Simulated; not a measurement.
# GaAs (F-43m): a many-body input that goes wrong, and its mend

What is wrong with this input for GaAs (F-43m)?

Calculated with an electronic-structure code; G0W0 on PBE, plane waves, PAW.

### Step 1. Set-up

The structure is cubic, space group F-43m (No. 216). Conventional cell: a = 5.654 Å, b = 5.654 Å, c = 5.654 Å, α = 90.00°, β = 90.00°, γ = 90.00°. Ga has 4 As at 2.45 Å nearest. Nearest to As lie 4 Ga at 2.45 Å. Farther neighbours are not listed.

Structure file:

```cif
data_structure
_symmetry_space_group_name_H-M 'P 1'
_symmetry_Int_Tables_number 1
_cell_length_a 3.9978
_cell_length_b 3.9978
_cell_length_c 3.9978
_cell_angle_alpha 60.000
_cell_angle_beta 60.000
_cell_angle_gamma 60.000
_cell_volume 45.18
loop_
_atom_site_label
_atom_site_type_symbol
_atom_site_fract_x
_atom_site_fract_y
_atom_site_fract_z
_atom_site_occupancy
Ga1 Ga 0.00000 0.00000 0.00000 1
As2 As 0.25000 0.25000 0.25000 1
```

The cell and positions come from the Crystallography Open Database and are kept as given unless a step says otherwise. The default PAW set here is soft_1. Its files were made with PBE.

### Step 2. First try

The input, input.yaml:

```yaml
crystal:
  lattice:
    - [0.0, 2.82685, 2.82685]
    - [2.82685, 0.0, 2.82685]
    - [2.82685, 2.82685, 0.0]
  atoms:
    - { symbol: Ga, position: [0.0, 0.0, 0.0] }
    - { symbol: As, position: [0.25, 0.25, 0.25] }
kpoints:
  mp_grid: { grid: [4, 4, 4] }
hamiltonian:
  xc: pbe
  pseudopotentials: { kind: paw_fr, paw: { folder: "./paw" } }
scf:
  occupations: { method: fixed }
magnetization:
  noncollinear: true
  spin_orbit: true
gw:
  n_empty_bands: 47
  ecut_chi: 60
  qp_bands: [v2, c2]
  qp_kpoints: band_edges
  screening: { model: contour_deformation }
```

Launch:

```sh
> dft run input.yaml --threads 3 --pin off --max-ram 92160MiB --backend cpu --events-out ev --progress --plain --runs-dir out
```

Numbers of over 12 decimals in the logs are rounded to 6 here.

Output:

```text
Error: gw: with magnetization.noncollinear: true — the χ₀/Σ pipeline is wired for the unpolarised channel only — spinor oscillator elements and the per-channel sum are not implemented; use an unpolarised deck
```

Wall time 0.03 s (3 threads of AMD EPYC 7R13 (Zen 3), shared host); peak memory 0.039 GiB.

**Diagnosis.**

The program refused the input before any cycle.

The program's message: “Error: gw: with magnetization.noncollinear: true — the χ₀/Σ pipeline is wired for the unpolarised channel only — spinor oscillator elements and the per-channel sum are not implemented; use an unpolari …”

The fault: spin-orbit coupling. The physics allows it, but this program's G0W0 has no spinor form; spin-orbit coupling is taken from a separate density-functional step.

### Step 3. A better input

Now the one-shot GW correction: screening in the RPA, then the self-energy of the levels asked for.

input.yaml, the sections that differ from step 2:

```yaml
kpoints:
  mp_grid: { grid: [6, 6, 6] }
hamiltonian:
  xc: pbe
  pseudopotentials: { kind: paw, paw: { folder: "./paw" } }
# crystal, scf, gw: as in step 2
# magnetization: removed
```

Launch:

```sh
> dft run input.yaml --threads 3 --pin off --max-ram 92160MiB --backend cuda --events-out ev --progress --plain --runs-dir out --devices 1 --max-vram 13GiB
```

Output:

```text
GPUs: using 1 of 1 available (devices: 1).
[...]
device memory: the entry about to start is reckoned to put 0.5 GiB on a device that reports 77.3 GiB free (of which the cap on the GPU budget leaves the run 13.0 GiB)
GPU FFT provider: cuFFT
GPU libraries: cuBLAS 13.8.2, cuFFT 12.4.0, cuSOLVER 12.3.4
Crystal: 2 atoms, lattice volume = 45.179 Å³
Basis set: ecut = 420 eV, 893 PW (Γ)
Bands: 18, of which v1, the nominal top of the filled ones, is band 14 counted from 1 (13 counted from 0)
Symmetry: 24 space group operations
[...]
k-points: 16 of 216 (time reversal used)
[...]
GPU buffer pool allocated for 19683 grid points (all kernels)
GPU transforms: local potential and band sums: pruned to the plane-wave sphere, on 25×27×27
[...]
SCF iter   1: F=—  HF=-8639.912317 eV  |F-HF|=—  |Δ(HF+E_count)|=         —  Δρ=4.43e-2  dr2=4.96e-1  ethr=3.10e-3  ⟨swp⟩=4.5  Hψ=1239  notcnv=0  defer=24
[...]
0    14      7.9331   -16.8657     1.4058   -15.3218  0.7513     7.7941     7.7950  root
     0    15      8.4491   -12.0394    -3.3120   -16.0455  0.7613     9.1878     9.1432  root ?
     0    16     11.6676    -7.8370    -4.0482   -12.1900  0.7454    11.9787    11.9724  root
     1    13      7.5527   -16.5279     1.4885   -14.8767  0.7488     7.3888     7.3901  root
     1    14      7.5527   -16.5279     1.4885   -14.8767  0.7488     7.3888     7.3901  root
     1    15      9.5664   -10.4272    -3.4683   -14.3934  0.7573    10.0978    10.0643  root
     1    16     12.2146    -7.9984    -4.2039   -12.5239  0.7397    12.5435    12.5362  root
     2    13      7.0068   -16.3217     1.6975   -14.4264  0.7442     6.8069     6.8091  root
[...]
12    13      5.2564   -15.6704     2.3522   -13.0194  0.7214     4.9512     4.9576  root
    12    14      5.2564   -15.6704     2.3522   -13.0194  0.7214     4.9512     4.9576  root
    12    15      9.3994    -6.8910    -3.5591   -10.4650  0.7672     9.4144     9.4144  root
    12    16      9.5941    -8.1810    -3.5439   -11.9072  0.7617     9.7781     9.7763  root
[key lines of the parts left out:]
SCF converged after 7 iterations
Free energy (F): -8639.826293 eV
Fermi energy:    7.933069 eV
```

Wall time 21 s (1 × NVIDIA H100 80GB HBM3 (shared by 6 runs) with 3 threads); peak memory 1 GiB.

This step gave:

```
bands summed                                 : 61
RPA ε∞ on this mesh (eigenvalues)            : 50.00, 50.00, 50.00
plane waves in the screening matrix          : 59
q-points in the mesh                         : 216
G0W0 gap on the mesh                         : 1.348 eV
k of the valence top                         : 0, 0, 0
k of the conduction bottom                   : 0, 0, 0
starting gap on the mesh                     : 0.5160 eV
Z at the valence top                         : 0.7513
Z at the conduction bottom                   : 0.7613
least direct G0W0 gap on the computed points : 1.348 eV
```

The gap on the mesh goes from 0.52 eV to 1.35 eV, a correction of +0.83 eV. The program marks an edge row as in doubt. Between the two edge states, bare exchange in place of the xc potential would open the gap by 5.55 eV, and correlation takes back 4.72 eV.

### Step 4. What came out

| Quantity | Value |
| --- | --- |
| first try | refused after 0.03 s |
| better run | G0W0 gap on the mesh 1.35 eV (6×6×6 mesh, 47 empty bands, screening to 60 eV) |

What this shows: The second run differs in: start and mesh. Bands and cutoff are finite, so the gap is not at the basis limit. The miss can reach some tenths of an eV and take either sign; the mesh is an error of its own. The 6×6×6 mesh is coarse for this cell (its supercell is 24 Å along the shortest edge). The RPA ε∞ on it, from the PBE start, is 50.00; such meshes misread the long-range screening, most where the gap is narrow. The RPA ε∞ on this mesh reaches over 25; with a narrow direct gap a coarse mesh can overstate it, and the correction is then too small. The many-body steps are scalar-relativistic: spin-orbit coupling is not in them. The program marks a band-edge row as in doubt, so the gap is less sure than its digits.

[Paths, hosts, dates, memory and timing lines, banners, echoed tables and standing remarks are left out of the program output.]

[Logs are printed without paths, hosts, clocks, repeated set-up lines and the standing remarks that a program may print on its own settings, such as how far it seeks lower states.]

[Runs of the session that timed out or met a known fault of the program may be left out.]

[Cells called generated may have been cut or substituted from an entry of the Crystallography Open Database or the Materials Project.]

[Hosts, paths, dates, database ids (printed as entryN), source tags and the programs' standing remarks are cut or masked in the printed files.]
